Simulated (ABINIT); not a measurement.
# Beyond one shot: BiOCl (P4/nmm), part 2 of 2

How far does self-consistency move the gap of BiOCl (P4/nmm)?

ABINIT 10.8.3; PBEsol and many-body steps on it, plane waves. Known limits of the many-body steps: not at the basis limit; no spin-orbit coupling; coarse k mesh.

So far. Step 14 (QSGW, cycle 4): Against the cycle before, the gap moves by −0.007 eV.

### 17. QSGW, cycle 5

This step: QSGW on PBEsol, plane waves, norm-conserving pseudopotentials.

Input file run.abi:

```
acell 3*1.0 Angstrom
rprim 
  3.885510000000 0.000000000000 0.000000000000
  0.000000000000 3.885510000000 0.000000000000
  0.000000000000 0.000000000000 7.348900000000
ntypat 3
znucl 83 17 8
natom 6
typat 1 1 2 2 3 3
xred 
  0.500000000000 0.000000000000 0.329040000000
  0.000000000000 0.500000000000 0.670960000000
  0.000000000000 0.500000000000 0.147200000000
  0.500000000000 0.000000000000 0.852800000000
  0.000000000000 0.000000000000 0.500000000000
  0.500000000000 0.500000000000 0.500000000000
pp_dirpath "pseudos"
pseudos "Bi.upf, Cl.upf, O.upf"
ecut 42
ngkpt 4 4 2
nshiftk 1
shiftk 0 0 0
kptopt 1
chksymbreak 0
istwfk *1
occopt 1
irdwfk 1
optdriver 4
nband 81
gwcalctyp 28
ecutsigx 42
symsigma 0
nkptgw 12
kptgw 
  0.0000000000 0.0000000000 0.0000000000
  0.2500000000 0.0000000000 0.0000000000
  0.5000000000 0.0000000000 0.0000000000
  0.2500000000 0.2500000000 0.0000000000
  0.5000000000 0.2500000000 0.0000000000
  0.5000000000 0.5000000000 0.0000000000
  0.0000000000 0.0000000000 0.5000000000
  0.2500000000 0.0000000000 0.5000000000
  0.5000000000 0.0000000000 0.5000000000
  0.2500000000 0.2500000000 0.5000000000
  0.5000000000 0.2500000000 0.5000000000
  0.5000000000 0.5000000000 0.5000000000
bdgw 
  23 44
  23 44
  23 44
  23 44
  23 44
  23 44
  23 44
  23 44
  23 44
  23 44
  23 44
  23 44
ecuteps 3.2
irdscr 1
ppmodel 1
irdqps 1
rhoqpmix 0.3
indata_prefix "in"
outdata_prefix "out"
tmpdata_prefix "tmp"
```

Launch:

```
OMP_NUM_THREADS=1 mpirun -n 8 abinit run.abi > log
```

Elapsed: 3.2 min, on 8 MPI ranks of Intel Xeon 6975P-C (Granite Rapids), shared host; peak memory 10 GiB.

This step gave:

* quasiparticle gap on the mesh: 4.078 eV
* gap of the density functional on the mesh: 2.625 eV
* k of the valence top: 0.5, 0, 0
* k of the conduction bottom: 0, 0, 0.5
* least direct quasiparticle gap on the computed points: 4.413 eV

Against the cycle before, the gap moves by −0.043 eV.

### 18. Screening, 4×4×2 mesh, 81 bands, screening to 87.1 eV

This step: RPA screening on PBEsol, plane waves, norm-conserving pseudopotentials.

Input file run.abi:

```
acell 3*1.0 Angstrom
rprim 
  3.885510000000 0.000000000000 0.000000000000
  0.000000000000 3.885510000000 0.000000000000
  0.000000000000 0.000000000000 7.348900000000
ntypat 3
znucl 83 17 8
natom 6
typat 1 1 2 2 3 3
xred 
  0.500000000000 0.000000000000 0.329040000000
  0.000000000000 0.500000000000 0.670960000000
  0.000000000000 0.500000000000 0.147200000000
  0.500000000000 0.000000000000 0.852800000000
  0.000000000000 0.000000000000 0.500000000000
  0.500000000000 0.500000000000 0.500000000000
pp_dirpath "pseudos"
pseudos "Bi.upf, Cl.upf, O.upf"
ecut 42
ngkpt 4 4 2
nshiftk 1
shiftk 0 0 0
kptopt 1
chksymbreak 0
istwfk *1
occopt 1
irdwfk 1
optdriver 3
nband 81
ecuteps 3.2
inclvkb 2
awtr 1
symchi 1
gwcalctyp 28
mbpt_sciss 1.770 eV
nqptdm 1
qptdm 
  0 0 0
indata_prefix "in"
outdata_prefix "out"
tmpdata_prefix "tmp"
```

The job ended after 26 s (8 MPI ranks; peak memory 4.6 GiB; 3.4 min of CPU time).

Numbers from this step:

```
ε∞ with local fields, on this mesh, along the program's q direction : 4.966
the same without local fields                                       : 5.528
plasma frequency                                                    : 29.91 eV
plane waves in the screening matrix                                 : 195
```

This screening uses the functional's bands under a rigid shift, the mean opening of the cycle before.

### 19. Screening, 4×4×2 mesh, 81 bands, screening to 87.1 eV

This step: RPA screening on PBEsol from quasiparticle energies and orbitals, plane waves, norm-conserving pseudopotentials.

run.abi, as its differences from that of step 18:

```diff
@@ -33,7 +33,17 @@
 symchi 1
+irdqps 1
 gwcalctyp 28
-mbpt_sciss 1.770 eV
-nqptdm 1
+nqptdm 11
 qptdm 
-  0 0 0
+  0.2500000000 0.0000000000 0.0000000000
+  0.5000000000 0.0000000000 0.0000000000
+  0.2500000000 0.2500000000 0.0000000000
+  0.5000000000 0.2500000000 0.0000000000
+  0.5000000000 0.5000000000 0.0000000000
+  0.0000000000 0.0000000000 0.5000000000
+  0.2500000000 0.0000000000 0.5000000000
+  0.5000000000 0.0000000000 0.5000000000
+  0.2500000000 0.2500000000 0.5000000000
+  0.5000000000 0.2500000000 0.5000000000
+  0.5000000000 0.5000000000 0.5000000000
 indata_prefix "in"
```

Input file mrgscr.stdin:

```
2
merged
q0_SCR
out_SCR
1
```

Launch:

```
OMP_NUM_THREADS=1 mpirun -n 8 abinit run.abi > log; mrgscr < mrgscr.stdin
```

Wall time 35 s (8 MPI ranks); peak memory 4.2 GiB.

This step gave:

```yaml
plasma_frequency: 29.91 eV
plane_waves_in_the_screening_matrix: 195
```

This screening reads the quasiparticle levels of the cycle before.

### 20. QSGW, cycle 6

This step: QSGW on PBEsol, plane waves, norm-conserving pseudopotentials.

run.abi, as its differences from that of step 19:

```diff
@@ -27,12 +27,10 @@
 irdwfk 1
-optdriver 3
+optdriver 4
 nband 81
-ecuteps 3.2
-inclvkb 2
-awtr 1
-symchi 1
-irdqps 1
 gwcalctyp 28
-nqptdm 11
-qptdm 
+ecutsigx 42
+symsigma 0
+nkptgw 12
+kptgw 
+  0.0000000000 0.0000000000 0.0000000000
   0.2500000000 0.0000000000 0.0000000000
@@ -48,2 +46,20 @@
   0.5000000000 0.5000000000 0.5000000000
+bdgw 
+  23 44
+  23 44
+  23 44
+  23 44
+  23 44
+  23 44
+  23 44
+  23 44
+  23 44
+  23 44
+  23 44
+  23 44
+ecuteps 3.2
+irdscr 1
+ppmodel 1
+irdqps 1
+rhoqpmix 0.3
 indata_prefix "in"
```

Launch:

```
OMP_NUM_THREADS=1 mpirun -n 8 abinit run.abi > log
```

It took 3.2 min on 8 MPI ranks; peak memory 10 GiB; 26 min of CPU time.

This step gave:

- quasiparticle gap on the mesh: 4.043 eV
- gap of the density functional on the mesh: 2.625 eV
- k of the valence top: 0.5, 0, 0
- k of the conduction bottom: 0, 0, 0.5
- least direct quasiparticle gap on the computed points: 4.377 eV

Against the cycle before, the gap moves by −0.035 eV.

### 21. Screening, 4×4×2 mesh, 81 bands, screening to 87.1 eV

This step: RPA screening on PBEsol, plane waves, norm-conserving pseudopotentials.

Input file run.abi:

```
acell 3*1.0 Angstrom
rprim 
  3.885510000000 0.000000000000 0.000000000000
  0.000000000000 3.885510000000 0.000000000000
  0.000000000000 0.000000000000 7.348900000000
ntypat 3
znucl 83 17 8
natom 6
typat 1 1 2 2 3 3
xred 
  0.500000000000 0.000000000000 0.329040000000
  0.000000000000 0.500000000000 0.670960000000
  0.000000000000 0.500000000000 0.147200000000
  0.500000000000 0.000000000000 0.852800000000
  0.000000000000 0.000000000000 0.500000000000
  0.500000000000 0.500000000000 0.500000000000
pp_dirpath "pseudos"
pseudos "Bi.upf, Cl.upf, O.upf"
ecut 42
ngkpt 4 4 2
nshiftk 1
shiftk 0 0 0
kptopt 1
chksymbreak 0
istwfk *1
occopt 1
irdwfk 1
optdriver 3
nband 81
ecuteps 3.2
inclvkb 2
awtr 1
symchi 1
gwcalctyp 28
mbpt_sciss 1.739 eV
nqptdm 1
qptdm 
  0 0 0
indata_prefix "in"
outdata_prefix "out"
tmpdata_prefix "tmp"
```

Wall time 25 s (8 MPI ranks); peak memory 4.5 GiB; 3.3 min of CPU time.

This step gave:

| Item | Value |
| --- | --- |
| ε∞ with local fields, on this mesh, along the program's q direction | 4.981 |
| the same without local fields | 5.545 |
| plasma frequency | 29.91 eV |
| plane waves in the screening matrix | 195 |

This screening uses the functional's bands under a rigid shift, the mean opening of the cycle before.

### 22. Screening, 4×4×2 mesh, 81 bands, screening to 87.1 eV

This step: RPA screening on PBEsol from quasiparticle energies and orbitals, plane waves, norm-conserving pseudopotentials.

run.abi, as its differences from that of step 21:

```diff
@@ -33,7 +33,17 @@
 symchi 1
+irdqps 1
 gwcalctyp 28
-mbpt_sciss 1.739 eV
-nqptdm 1
+nqptdm 11
 qptdm 
-  0 0 0
+  0.2500000000 0.0000000000 0.0000000000
+  0.5000000000 0.0000000000 0.0000000000
+  0.2500000000 0.2500000000 0.0000000000
+  0.5000000000 0.2500000000 0.0000000000
+  0.5000000000 0.5000000000 0.0000000000
+  0.0000000000 0.0000000000 0.5000000000
+  0.2500000000 0.0000000000 0.5000000000
+  0.5000000000 0.0000000000 0.5000000000
+  0.2500000000 0.2500000000 0.5000000000
+  0.5000000000 0.2500000000 0.5000000000
+  0.5000000000 0.5000000000 0.5000000000
 indata_prefix "in"
```

mrgscr.stdin is that of step 19.

Launch:

```
OMP_NUM_THREADS=1 mpirun -n 8 abinit run.abi > log; mrgscr < mrgscr.stdin
```

Elapsed: 34 s, on 8 MPI ranks; peak memory 4.2 GiB; 4.5 min of CPU time.

Numbers from this step:

| Item | Value |
| --- | --- |
| plasma frequency | 29.91 eV |
| plane waves in the screening matrix | 195 |

This screening reads the quasiparticle levels of the cycle before.

### 23. QSGW, cycle 7

This step: QSGW on PBEsol, plane waves, norm-conserving pseudopotentials.

run.abi, as its differences from that of step 22:

```diff
@@ -27,12 +27,10 @@
 irdwfk 1
-optdriver 3
+optdriver 4
 nband 81
-ecuteps 3.2
-inclvkb 2
-awtr 1
-symchi 1
-irdqps 1
 gwcalctyp 28
-nqptdm 11
-qptdm 
+ecutsigx 42
+symsigma 0
+nkptgw 12
+kptgw 
+  0.0000000000 0.0000000000 0.0000000000
   0.2500000000 0.0000000000 0.0000000000
@@ -48,2 +46,20 @@
   0.5000000000 0.5000000000 0.5000000000
+bdgw 
+  23 44
+  23 44
+  23 44
+  23 44
+  23 44
+  23 44
+  23 44
+  23 44
+  23 44
+  23 44
+  23 44
+  23 44
+ecuteps 3.2
+irdscr 1
+ppmodel 1
+irdqps 1
+rhoqpmix 0.3
 indata_prefix "in"
```

Launch:

```
OMP_NUM_THREADS=1 mpirun -n 8 abinit run.abi > log
```

The job ended after 3.3 min (8 MPI ranks; peak memory 10 GiB; 26 min of CPU time).

Numbers from this step:

```
quasiparticle gap on the mesh                         : 4.027 eV
gap of the density functional on the mesh             : 2.625 eV
k of the valence top                                  : 0.5, 0, 0
k of the conduction bottom                            : 0, 0, 0.5
least direct quasiparticle gap on the computed points : 4.37 eV
```

Against the cycle before, the gap moves by −0.016 eV.

### 24. Screening, 4×4×2 mesh, 81 bands, screening to 87.1 eV

This step: RPA screening on PBEsol, plane waves, norm-conserving pseudopotentials.

Input file run.abi:

```
acell 3*1.0 Angstrom
rprim 
  3.885510000000 0.000000000000 0.000000000000
  0.000000000000 3.885510000000 0.000000000000
  0.000000000000 0.000000000000 7.348900000000
ntypat 3
znucl 83 17 8
natom 6
typat 1 1 2 2 3 3
xred 
  0.500000000000 0.000000000000 0.329040000000
  0.000000000000 0.500000000000 0.670960000000
  0.000000000000 0.500000000000 0.147200000000
  0.500000000000 0.000000000000 0.852800000000
  0.000000000000 0.000000000000 0.500000000000
  0.500000000000 0.500000000000 0.500000000000
pp_dirpath "pseudos"
pseudos "Bi.upf, Cl.upf, O.upf"
ecut 42
ngkpt 4 4 2
nshiftk 1
shiftk 0 0 0
kptopt 1
chksymbreak 0
istwfk *1
occopt 1
irdwfk 1
optdriver 3
nband 81
ecuteps 3.2
inclvkb 2
awtr 1
symchi 1
gwcalctyp 28
mbpt_sciss 1.730 eV
nqptdm 1
qptdm 
  0 0 0
indata_prefix "in"
outdata_prefix "out"
tmpdata_prefix "tmp"
```

Run time: 25 s. Hardware: 8 MPI ranks; peak memory 4.6 GiB.

Numbers from this step:

```yaml
eps_infinity_with_local_fields_on_this_mesh_along_the_program_s_q_direction: 4.985
the_same_without_local_fields: 5.550
plasma_frequency: 29.91 eV
plane_waves_in_the_screening_matrix: 195
```

This screening uses the functional's bands under a rigid shift, the mean opening of the cycle before.

### 25. Screening, 4×4×2 mesh, 81 bands, screening to 87.1 eV

This step: RPA screening on PBEsol from quasiparticle energies and orbitals, plane waves, norm-conserving pseudopotentials.

run.abi, as its differences from that of step 24:

```diff
@@ -33,7 +33,17 @@
 symchi 1
+irdqps 1
 gwcalctyp 28
-mbpt_sciss 1.730 eV
-nqptdm 1
+nqptdm 11
 qptdm 
-  0 0 0
+  0.2500000000 0.0000000000 0.0000000000
+  0.5000000000 0.0000000000 0.0000000000
+  0.2500000000 0.2500000000 0.0000000000
+  0.5000000000 0.2500000000 0.0000000000
+  0.5000000000 0.5000000000 0.0000000000
+  0.0000000000 0.0000000000 0.5000000000
+  0.2500000000 0.0000000000 0.5000000000
+  0.5000000000 0.0000000000 0.5000000000
+  0.2500000000 0.2500000000 0.5000000000
+  0.5000000000 0.2500000000 0.5000000000
+  0.5000000000 0.5000000000 0.5000000000
 indata_prefix "in"
```

mrgscr.stdin is that of step 22.

Launch:

```
OMP_NUM_THREADS=1 mpirun -n 8 abinit run.abi > log; mrgscr < mrgscr.stdin
```

The job ended after 36 s (8 MPI ranks; peak memory 4.2 GiB).

Numbers from this step:

```
plasma frequency                    : 29.91 eV
plane waves in the screening matrix : 195
```

This screening reads the quasiparticle levels of the cycle before.

### 26. QSGW, cycle 8

This step: QSGW on PBEsol, plane waves, norm-conserving pseudopotentials.

run.abi, as its differences from that of step 25:

```diff
@@ -27,12 +27,10 @@
 irdwfk 1
-optdriver 3
+optdriver 4
 nband 81
-ecuteps 3.2
-inclvkb 2
-awtr 1
-symchi 1
-irdqps 1
 gwcalctyp 28
-nqptdm 11
-qptdm 
+ecutsigx 42
+symsigma 0
+nkptgw 12
+kptgw 
+  0.0000000000 0.0000000000 0.0000000000
   0.2500000000 0.0000000000 0.0000000000
@@ -48,2 +46,20 @@
   0.5000000000 0.5000000000 0.5000000000
+bdgw 
+  23 44
+  23 44
+  23 44
+  23 44
+  23 44
+  23 44
+  23 44
+  23 44
+  23 44
+  23 44
+  23 44
+  23 44
+ecuteps 3.2
+irdscr 1
+ppmodel 1
+irdqps 1
+rhoqpmix 0.3
 indata_prefix "in"
```

Launch:

```
OMP_NUM_THREADS=1 mpirun -n 8 abinit run.abi > log
```

Run time: 3.2 min. Hardware: 8 MPI ranks; peak memory 10 GiB; 25 min of CPU time.

This step gave:

| Quantity | Value |
| --- | --- |
| quasiparticle gap on the mesh | 4.026 eV |
| gap of the density functional on the mesh | 2.625 eV |
| k of the valence top | 0.5, 0, 0 |
| k of the conduction bottom | 0, 0, 0.5 |
| least direct quasiparticle gap on the computed points | 4.373 eV |

Against the cycle before, the gap moves by −0.001 eV.

### 27. The runs together

Times are wall times on 8 MPI ranks of Intel Xeon 6975P-C (Granite Rapids), shared host, good to a factor of about two. A run's time includes the screening step that it read.

```csv
run,mesh,bands,screening cutoff (eV),DFT gap (eV),gap on the mesh (eV),direct (eV),ε∞ used,time
G0W0,4×4×2,81,87.1,2.625,3.768,3.889,6.04,69 s
"QSGW, cycle 1",4×4×2,81,87.1,2.625,3.806,4.032,6.04,4.2 min
"QSGW, cycle 2",4×4×2,81,87.1,2.625,4.060,4.354,5.12,4.2 min
"QSGW, cycle 3",4×4×2,81,87.1,2.625,4.128,4.499,4.98,4.2 min
"QSGW, cycle 4",4×4×2,81,87.1,2.625,4.121,4.479,4.93,4.2 min
"QSGW, cycle 5",4×4×2,81,87.1,2.625,4.078,4.413,4.94,4.2 min
"QSGW, cycle 6",4×4×2,81,87.1,2.625,4.043,4.377,4.97,4.2 min
"QSGW, cycle 7",4×4×2,81,87.1,2.625,4.027,4.370,4.98,4.2 min
"QSGW, cycle 8",4×4×2,81,87.1,2.625,4.026,4.373,4.98,4.2 min
```

### 28. What came out

```yaml
g0w0: 3.768 eV
qsgw_cycle_1: 3.806 eV
qsgw_cycle_2: 4.060 eV
qsgw_cycle_3: 4.128 eV
qsgw_cycle_4: 4.121 eV
qsgw_cycle_5: 4.078 eV
qsgw_cycle_6: 4.043 eV
qsgw_cycle_7: 4.027 eV
qsgw_cycle_8: 4.026 eV
known_limits: not at the basis limit; no spin-orbit coupling; coarse k mesh
```

In words: Only the bands that the input lists are updated; the others, empty or deep, keep the functional's energies or take a rigid shift. QSGW ends at 4.03 eV, +0.26 eV from G0W0, after 8 cycles that took 33 min beside the first screening; the last moved the gap by 0.001 eV. Against experiment, by QSGW, cycle 8: the gap of 4.03 eV lies +0.67 eV from the measured 3.36 eV (optical, 2021); the gap of 4.03 eV lies +0.59 eV from the measured 3.44 eV (optical, 2022). An exciton line or allowed optical edge lies below the quasiparticle gap by the binding energy; a forbidden edge can push the onset above it. These are gaps on the mesh, at modest bands and cutoff. The calculation has static nuclei and no excitons; a measured gap holds zero-point and thermal motion, which mostly lowers it. With atoms this heavy the missing spin-orbit coupling can matter too. Bands and cutoff are finite, so the gap is not at the basis limit. The miss can reach some tenths of an eV and take either sign; the mesh is an error of its own. A denser mesh or path gives a starting gap of 2.55 eV: the GW mesh misses a band edge, so its gaps are not the fundamental one. The 4×4×2 mesh is coarse for this cell, which bears on the long-range parts of exchange and screening. Where an edge is built on 6p states of lead, bismuth or thallium, scalar-relativistic gaps usually stand too wide, by a few tenths to over one eV. In the updated screening the q = 0 part is built from Kohn-Sham bands under a rigid shift, the other q from the quasiparticle levels.

[Paths, hosts, dates, memory and timing lines, banners, echoed tables and standing remarks are left out of the program output.]

[Logs are printed without paths, hosts, clocks, repeated set-up lines and the standing remarks that a program may print on its own settings, such as how far it seeks lower states.]

[Runs of the session that timed out or met a known fault of the program may be left out.]

[Hosts, paths, dates, database ids (printed as entryN), source tags and the programs' standing remarks are cut or masked in the printed files.]

[G0W0 gaps are taken among the corrected bands and points alone; a level outside them can change the order at an edge.]

[Where the unnamed code stands beside ABINIT at settings called matched, ABINIT's density can come from a denser mesh and the files from another edition; pairs whose starting gaps differed by over 0.03 eV were left out, so agreement reads better than it is.]
